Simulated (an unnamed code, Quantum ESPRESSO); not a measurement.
# BeSe (F-43m): third-order response, part 3 of 3

Aim: Raman and infrared lines of BeSe (F-43m).

Quantum ESPRESSO 8.0 development, patched; DFT LDA, scalar-relativistic, plane waves, PseudoDojo norm-conserving pseudopotentials.

So far, mean static dielectric tensor (ions relaxed, fixed cell): step 6 (modes with the sum rule) 7.65. The relaxed cell has a = 5.082 Å (conventional setting).

The database entry behind the starting cell differs from later determinations by our own check (about 1.3 % short), so it need not match the best structure at ambient conditions.

### Step 8. Sum rules set otherwise (asr no)

Without the rule the raw error of the acoustic modes shows.

dynmat.in

```
&input
   fildyn = 'g.dyn'
   asr = 'no'
   fileig = 'dynmat.eig'
   lperm = .true.
/
```

Started as:

```sh
dynmat.x -in dynmat.in > dynmat.out
```

Output:

```text
[banner, memory and clock lines left out]
Program DYNMAT v.8.0dev

     Reading Dynamical Matrix from file g.dyn
     ...Force constants read
     ...epsilon and Z* read
     ...Raman cross sections read
     A direction for q was not specified:TO-LO splitting will be absent

     Polarizability (A^3 units)
     multiply by 0.367774 for Clausius-Mossotti correction (not under assume_isolated = 'mt')
        13.464484   -0.000000   -0.000000
         0.000000   13.464484    0.000000
        -0.000000    0.000000   13.464484

     IR activities are in (D/A)^2/amu units
     Raman activities are in A^4/amu units
     multiply Raman by 0.018295 for Clausius-Mossotti correction (not under assume_isolated = 'mt')

# mode   [cm-1]    [THz]      IR          Raman   depol.fact
    1      0.31    0.0093    0.0001         0.0000    0.7500
    2      0.31    0.0093    0.0001         0.0000    0.7500
    3      0.31    0.0093    0.0001         0.0000    0.7500
    4    523.22   15.6857    6.2527        36.4387    0.7500
    5    523.22   15.6857    6.2527        36.4387    0.7500
    6    523.22   15.6857    6.2527        36.4387    0.7500

Electronic dielectric permittivity tensor (relative, adimensional)
         6.157188   -0.000000   -0.000000
         0.000000    6.157188    0.000000
        -0.000000    0.000000    6.157188

 ... with zone-center polar mode contributions
         7.641987   -0.000000    0.000000
        -0.000000    7.641987   -0.000000
         0.000000   -0.000000    7.641987
```

Hardware: 1 thread of Intel Xeon Platinum 8488C (Sapphire Rapids), shared host.

Read from the output:

```
mean static dielectric constant : 7.642
```

Zone-centre frequencies as printed; negative means imaginary. Modes:

| mode | frequency (cm⁻¹) |
| --- | --- |
| 1 | 0.31 |
| 2 | 0.31 |
| 3 | 0.31 |
| 4 | 523.2 |
| 5 | 523.2 |
| 6 | 523.2 |

Against the first rule no mode moves by more than 0.4 cm⁻¹.

### Step 9. Modes along a direction of q (1 0 0)

A longitudinal polar mode sets up a macroscopic field that stiffens it; the term hangs on the direction from which q goes to zero.

dynmat.in

```
&input
   fildyn = 'g.dyn'
   asr = 'simple'
   fileig = 'dynmat.eig'
   q(1) = 1.0
   q(2) = 0.0
   q(3) = 0.0
/
```

Started as:

```sh
dynmat.x -in dynmat.in > dynmat.out
```

Output:

```text
[banner, memory and clock lines left out]
Program DYNMAT v.8.0dev

     Reading Dynamical Matrix from file g.dyn
     ...Force constants read
     ...epsilon and Z* read
     ...Raman cross sections read

     Polarizability (A^3 units)
     multiply by 0.367774 for Clausius-Mossotti correction (not under assume_isolated = 'mt')
        13.464484   -0.000000   -0.000000
         0.000000   13.464484    0.000000
        -0.000000    0.000000   13.464484

     IR activities are in (D/A)^2/amu units
     Raman activities are in A^4/amu units
     multiply Raman by 0.018295 for Clausius-Mossotti correction (not under assume_isolated = 'mt')

# mode   [cm-1]    [THz]      IR          Raman   depol.fact
    1     -0.00   -0.0000    0.0000         0.0000    0.7500
    2     -0.00   -0.0000    0.0000         0.0000    0.7500
    3      0.00    0.0000    0.0000         0.0000    0.7500
    4    523.23   15.6859    6.3029        36.4387    0.7500
    5    523.23   15.6859    6.3029        36.4387    0.7500
    6    583.36   17.4888    6.3029        36.4387    0.7500
```

This step gave:

* highest mode moved by the LO-TO term: 583.4 cm⁻¹

Zone-centre frequencies as printed; negative means imaginary. Modes:

| mode | frequency (cm⁻¹) |
| --- | --- |
| 1 | 0 |
| 2 | 0 |
| 3 | 0 |
| 4 | 523.2 |
| 5 | 523.2 |
| 6 | 583.4 |

The field moves one mode, from 523 to 583 cm⁻¹; the others stay.

### Step 10. A second program

A second program on the same cell, potentials, cutoff and meshes tests the implementation of the phonon response, not its convergence. Its field response is summed in its own way. Its k mesh is centred on Γ.

This step: DFT LDA, scalar-relativistic, plane waves, PseudoDojo norm-conserving pseudopotentials (unnamed code).

input.yaml

```yaml
crystal:
  lattice:
    - [-2.5408881403, 0.0, 2.5408881403]
    - [0.0, 2.5408881403, 2.5408881403]
    - [-2.5408881403, 2.5408881403, 0.0]
  atoms:
    - { symbol: Be, position: [0.0, 0.0, 0.0] }
    - { symbol: Se, position: [0.25, 0.25, 0.25] }
kpoints:
  mp_grid: { grid: [8, 8, 8] }
hamiltonian:
  xc: lda
  pseudopotentials: { kind: nc, accuracy: standard }
scf:
  occupations: { method: fixed }
output:
  eigenvalues: true
basis:
  ecutwfc: 1197.301
phonons:
  method: dfpt
  dielectric: true
  rigid_motions: translations
  raman: true
```

Started as:

```sh
dft run input.yaml --threads 2 --pin off --max-ram 4096MiB --backend cpu --events-out ev --progress --plain --runs-dir out
```

Output:

```text
Engine: dft, x86_64-unknown-linux-gnu
Pseudopotentials: kind: nc
Pseudopotential: Be, nc, valence charge 4, recommended cutoff 1197.300995 eV (normal), Be.nc.paw (PseudoDojo's, or run here from an input of PseudoDojo's; its table is named by hamiltonian.pseudopotentials.accuracy)
Pseudopotential: Se, nc, valence charge 16, recommended cutoff 1170.089609 eV (normal), Se.nc.paw (PseudoDojo's, or run here from an input of PseudoDojo's; its table is named by hamiltonian.pseudopotentials.accuracy)
Functional definition: SPW92
  exchange = slater_x
  correlation = pw_c
Crystal: 2 atoms, lattice volume = 32.809 Å³
Basis set: ecut = 1197.301 eV, 3119 PW (Γ), exchange–correlation on 90×90×90 points (8 copies of the dense FFT grid, shifted against one another)
Bands: 14, of which v1, the nominal top of the filled ones, is band 10 counted from 1 (9 counted from 0)
Symmetry: 24 space group operations
k-points: 95 of 512 (irreducible under 4 space group operations, time reversal used)
Non-local potential: Be, projectors of the file, l = 0: 2, l = 1: 2
Non-local potential: Se, projectors of the file, l = 0: 2, l = 1: 2, l = 2: 2
Initial density: superposition of atomic densities (chi_scale 0.1, normalization cell, long waves kept (reshape's long-wave potential 0.00 eV rms))
Initial wavefunctions: pseudopotential atomic-orbital guess
Functional: x = slater, c = lda
SCF iter   1: F=—  HF=-3675.834264 eV  |F-HF|=—  |Δ(HF+E_count)|=         —  Δρ=4.82e-2  dr2=8.68e-1  ethr=3.10e-3  ⟨swp⟩=5.0  Hψ=7071  notcnv=0  defer=166
preconditioner: auto → none  [insulator: Δε(μ)=2.453 eV  Ē_g=12.174 eV  n_scr=14 (ndim 8)  ℏωp=18.3 eV  f_vac=0.000  ε∞_Penn≈3.3]
SCF iter   2: F=—  HF=-3675.518190 eV  |F-HF|=—  |Δ(HF+E_count)|=   3.16e-1  Δρ=1.72e-2  dr2=8.00e-2  ethr=3.10e-3  ⟨swp⟩=3.0  Hψ=2514  notcnv=0  defer=169
SCF iter   3: F=—  HF=-3675.495267 eV  |F-HF|=—  |Δ(HF+E_count)|=   2.29e-2  Δρ=5.04e-3  dr2=3.87e-3  ethr=4.00e-4  ⟨swp⟩=2.5  Hψ=1930  notcnv=0  defer=176
SCF iter   4: F=—  HF=-3675.494733 eV  |F-HF|=—  |Δ(HF+E_count)|=   5.33e-4  Δρ=1.42e-3  dr2=2.06e-4  ethr=1.93e-5  ⟨swp⟩=3.0  Hψ=2112  notcnv=0  defer=182
SCF iter   5: F=—  HF=-3675.494755 eV  |F-HF|=—  |Δ(HF+E_count)|=   2.24e-5  Δρ=7.43e-5  dr2=4.53e-7  ethr=1.03e-6  ⟨swp⟩=1.0  Hψ=1336  notcnv=0  defer=180
SCF iter   6: F=—  HF=-3675.494814 eV  |F-HF|=—  |Δ(HF+E_count)|=   5.88e-5  Δρ=1.65e-5  dr2=3.03e-8  ethr=2.26e-9  ⟨swp⟩=2.3  Hψ=2219  notcnv=0  defer=158
SCF iter   7: F=—  HF=-3675.494814 eV  |F-HF|=—  |Δ(HF+E_count)|=   5.98e-9  Δρ=4.13e-6  dr2=1.55e-9  ethr=1.51e-10  ⟨swp⟩=2.0  Hψ=2136  notcnv=0  defer=157
SCF iter   8: F=-3675.494814 eV  HF=-3675.494814 eV  |F-HF|=2.50e-11  |Δ(HF+E_count)|=  7.67e-10  Δρ=6.32e-7  dr2=3.62e-11  ethr=1.00e-12  ⟨swp⟩=10.5  Hψ=9485  notcnv=0
SCF 1 converged in 8 iterations: F = -3675.494814 eV  dr2 = 3.62e-11
DFPT response loops at Γ: preconditioner auto → none (the input reference at scf.mixing.eps_inf says where Resta's filter doesn't serve); β = 0.50; Broyden in place of MSR1
── the response to a field inside a basis, on 10×10×10 k-points: an SCF that follows is theirs, and a resumed run solves both again ──
Bands: 11, of which v1, the nominal top of the filled ones, is band 10 counted from 1 (9 counted from 0)
k-points: 110
Initial density: handed on by an earlier stage of this run
Initial wavefunctions: pseudopotential atomic-orbital guess (no wavefunctions were taken with the density)
Eigensolver: Dense (110 Hₖ)
SCF iter   1: F=—  HF=-3675.490809 eV  |F-HF|=—  |Δ(HF+E_count)|=         —  Δρ=9.97e-5  dr2=5.24e-7  ethr=1.00e-1
preconditioner: auto → none  [insulator: Δε(μ)=2.561 eV  Ē_g=9.962 eV  n_scr=14 (ndim 8)  ℏωp=18.3 eV  f_vac=0.011  ε∞_Penn≈4.4]
SCF iter   2: F=—  HF=-3675.490809 eV  |F-HF|=—  |Δ(HF+E_count)|=   1.59e-7  Δρ=4.95e-5  dr2=9.54e-8  ethr=2.62e-9
SCF iter   3: F=—  HF=-3675.490809 eV  |F-HF|=—  |Δ(HF+E_count)|=   7.12e-8  Δρ=9.58e-6  dr2=8.16e-9  ethr=4.77e-10
SCF iter   4: F=-3675.490809 eV  HF=-3675.490809 eV  |F-HF|=5.46e-12  |Δ(HF+E_count)|=  9.09e-10  Δρ=5.22e-7  dr2=1.74e-11  ethr=4.08e-11
SCF 1 converged in 4 iterations: F = -3675.490809 eV  dr2 = 1.74e-11
DFPT response loops at Γ: mixed as the last ones told, above
DFPT response loops at Γ: mixed as the last ones told, above
WARN: field response: ε∞ stands inside a basis, on 10×10×10 points; the force constants stand on the 8×8×8 k-mesh, whose period is 13.91 times the interband length at k = (0.0000, 0.0000, 0.0000), direct gap 4.434 eV, under 14: take them and everything formed from them as unconverged, and compare with a denser kpoints.mp_grid
SCF converged after 8 iterations
Free energy (F): -3675.494814 eV
Harris-Foulkes:  -3675.494814 eV  (|F-HF|=2.50e-11)
Internal energy: -3675.494814 eV  (E = F + TS)
E sigma→0 (E₀):  -3675.494814 eV
Fermi energy:    7.786038 eV
--- Per-component energies (eV) ---
  E_band       = -553.111601
  E_kinetic    = 2364.804796
  E_local      = -2847.155654  (includes V_loc(G=0)·N_el)
  E_nonlocal   = -1609.348257
  E_hartree    = 1041.803178
  E_xc         = -713.311070
  E_vxc        = -545.018909  (∫ρ·V_xc dr)
  E_ewald      = -1912.287807
  E_smearing   = -0.000000  (= −TS)
  E_closure    = 0.000000  (closes the sum)
  Σ components = -3675.494814   (vs F -3675.494814, Δ=0.00e0)
--- Band table (eV; the first three rows and the last of 95) ---
  k-point 0: bands = [... 6 lower, -6.2909, 7.7860, 7.7860, 7.7860, 12.2204, 12.7454, 12.7454, 12.7454]
  k-point 1: bands = [... 6 lower, -6.1303, 6.4147, 7.5612, 7.5612, 12.3499, 13.1116, 13.1116, 14.0240]
  k-point 2: bands = [... 6 lower, -5.6919, 4.2406, 7.1242, 7.1242, 12.2869, 13.6730, 13.6730, 16.2382]
  k-point 94: bands = [... 6 lower, -4.3864, 2.5392, 4.9909, 4.9909, 10.1911, 11.9412, 19.6701, 19.6701]
--- Phonons (Γ-DFPT): 2 representative perturbations + reference, on 95 of 512 k-points (Σ response iterations 6) ---
  k mesh reduced under 4 symmetry operations, with k and −k counted as one. Each operation leaves every solved perturbation unchanged. A smaller set is not considered because the run solves the response to a homogeneous field
  ASR residual: 9.145e-4 → 0.000e0 eV/Å²; symmetrization residual: 1.033e-5 eV/Å²
  ASR residual per site (eV/Å²): 6.26e-5 9.14e-4
  Γ frequencies (cm⁻¹): 0.00 0.00 0.00 523.22 523.22 523.22
  ε∞ (high-frequency dielectric tensor):
        6.098617     0.000000     0.000000
        0.000000     6.098617     0.000000
        0.000000     0.000000     6.098617
  ε⁰ (static dielectric tensor: ions relaxed, cell fixed):
        7.582215     0.000000     0.000000
        0.000000     7.582215     0.000000
        0.000000     0.000000     7.582215
  ε⁰ − ε∞ (ionic part):
        1.483598     0.000000     0.000000
        0.000000     1.483598     0.000000
        0.000000     0.000000     1.483598
  softest optical mode at Γ: 523.22 cm⁻¹; the repairs (sum rule, projections) moved no ω² at Γ by more than (2.24 cm⁻¹)²
  Born effective charges Z* (e; rows j = field, columns β = displacement):
    site 0:
         1.48004    0.00000    0.00000
         0.00000    1.48004    0.00000
         0.00000    0.00000    1.48004
    site 1:
        -1.48004   -0.00000   -0.00000
        -0.00000   -1.48004   -0.00000
        -0.00000   -0.00000   -1.48004
  Z* charge neutrality: 9.707e-4 e pre-enforcement
  solved inside a basis spanned on kpoints, on 10×10×10 k-points transformed towards the longest dipole: ε∞ is read to err by 1.6e-2, Z* by 1.8e-2 e (field_mesh: kpoints solves on kpoints); Z* is corrected for what the basis lacks
  Raman tensors (in the event stream and the table raman_tensors.tsv): an entry may err by 1.9e-3 Å², one of the second-order susceptibility by 2.6e-3 pm/V (basis, points and sum rule); their sum over the sites missed zero by 7.296e-5 Å² ahead of its enforcement
  optical modes at Γ without the LO–TO term, one row a degenerate level:
      ω (cm⁻¹)  modes    IR ((D/Å)²/amu)  static Raman (Å⁴/amu)  depolarisation
        523.22      3            18.7427               117.6682           0.750
  optical modes at Γ + LO–TO along q̂ = [1.0000, 0.0000, 0.0000]:
      ω (cm⁻¹)  modes    IR ((D/Å)²/amu)  static Raman (Å⁴/amu)  depolarisation
        523.22      2            12.4951                78.4455           0.750
        583.40      1             6.2476                47.2020           0.750
  optical modes at Γ + LO–TO along q̂ = [0.0000, 1.0000, 0.0000]:
      ω (cm⁻¹)  modes    IR ((D/Å)²/amu)  static Raman (Å⁴/amu)  depolarisation
        523.22      2            12.4951                78.4455           0.750
        583.40      1             6.2476                47.2020           0.750
  optical modes at Γ + LO–TO along q̂ = [0.0000, 0.0000, 1.0000]:
      ω (cm⁻¹)  modes    IR ((D/Å)²/amu)  static Raman (Å⁴/amu)  depolarisation
        523.22      2            12.4951                78.4455           0.750
        583.40      1             6.2476                47.2020           0.750
```

It took 2.7 min on 2 threads; peak memory 1.1 GiB; 5.4 min of CPU time.

This step gave:

```
sum-rule residual before enforcement             : 9.14e-4 eV/Å²
miss of the charge sum rule                      : 9.71e-4 e
estimated error of the dielectric tensor         : 0.01626
estimated error of the Born charges              : 0.01752 e
mean high-frequency dielectric constant          : 6.099
largest Born charge in size (third of the trace) : 1.48 e
mean static dielectric constant                  : 7.582
```

Transverse modes. Lines of the infrared spectrum (strongest = 100):

| position (cm⁻¹) | label | IR intensity ((D/Å)²/amu), degenerate modes summed, relative |
| --- | --- | --- |
| 523 | T2 | 100 |

Activity x (w_L - w)^4 (n + 1)/w, 532 nm, 300 K. Raman lines, with heights relative to the strongest:

| position (cm⁻¹) | label | Stokes intensity, strongest 100 |
| --- | --- | --- |
| 523 | T2 | 100 |

The log warns that the force constants on this k mesh are to be taken as unconverged.

### Step 11. The two compared: QE PseudoDojo and the unnamed code, PseudoDojo

Worked out from the results:

| Quantity | Value |
| --- | --- |
| root-mean-square difference | 0.01 cm⁻¹ |
| largest difference | 0.01 cm⁻¹ |

Frequencies side by side, by row:

| q (reciprocal lattice) | mode | QE PseudoDojo (cm⁻¹) | unnamed code, PseudoDojo (cm⁻¹) |
| --- | --- | --- | --- |
| 0 0 0 | 1 | 0 | 0 |
| 0 0 0 | 2 | 0 | 0 |
| 0 0 0 | 3 | 0 | 0 |
| 0 0 0 | 4 | 523.2 | 523.2 |
| 0 0 0 | 5 | 523.2 | 523.2 |
| 0 0 0 | 6 | 523.2 | 523.2 |

The two runs side by side. Further quantities:

| quantity | QE PseudoDojo | unnamed code, PseudoDojo |
| --- | --- | --- |
| mean ε∞ | 6.157 | 6.099 |
| largest Born charge in size (e; the first before, the second after the charge sum rule) | 1.494 | 1.48 |
| summed IR intensity ((D/Å)²/amu) | 18.91 | 18.74 |
| summed Raman activity (Å⁴/amu) | 109.3 | 117.7 |

At the zone centre the largest difference (acoustic modes at Γ apart) is 0.002 % of the highest mode; the summed Raman activity differs by 7.1 %.

### Step 12. What came out

| Item | Value |
| --- | --- |
| space group after relaxation | F-43m |
| volume per atom | 16.4 Å³ |
| gap on the k-mesh | 2.41 eV |
| highest optical zone-centre mode (no LO-TO term) | 523.2 cm⁻¹ |
| highest mode moved by the LO-TO term | 583.4 cm⁻¹ |
| mean high-frequency dielectric constant | 6.16 |
| largest Born charge in size (third of the trace) | 1.49 e |
| mean static dielectric constant | 7.65 |
| imaginary optical modes at the zone centre (no q mesh in this session) | none |
| largest difference from the unnamed code, PseudoDojo | 0.01 cm⁻¹ |

In words: The largest Raman activity of BeSe (F-43m) lies at 523 cm⁻¹ and the strongest infrared line at 523 cm⁻¹ (transverse modes). At the LDA level the optical modes of BeSe (F-43m) at the zone centre (no LO-TO term) lie at 523 cm⁻¹. Along the directions run, the highest mode that the macroscopic field moves lies at 583 cm⁻¹. Lattice motion raises the mean dielectric constant from 6.157 to 7.654. The Born charge of Be is 1.479 e against a formal charge of +2: moving the atom carries less polarisation than a rigid ion would, as is usual in tetrahedral, largely covalent crystals. The Lyddane-Sachs-Teller relation holds: (ωLO/ωTO)² is 1.24 and ε₀/ε∞ is 1.24. QE PseudoDojo and the unnamed code, PseudoDojo agree to 0.01 cm⁻¹ (0.002 % of the highest mode compared) on all solved modes but the acoustic ones at Γ, without the LO-TO term. These are harmonic frequencies at zero temperature: anharmonic shifts and linewidths and thermal expansion are left out. The unnamed code's log warns that force constants on this k mesh are to be taken as unconverged, an error that the frequencies of both programs share. The build is a development version in which the Raman tensors of release 7.5 are mended; dynmat.x leaves out the electro-optic term of LO lines.

[Host names and launcher messages were left out of these logs when they were recorded.]

[Logs are printed without paths, hosts, clocks, repeated set-up lines and the standing remarks that a program may print on its own settings, such as how far it seeks lower states.]

[Hosts, paths, dates, database ids (printed as entryN), source tags and the programs' standing remarks are cut or masked in the printed files.]
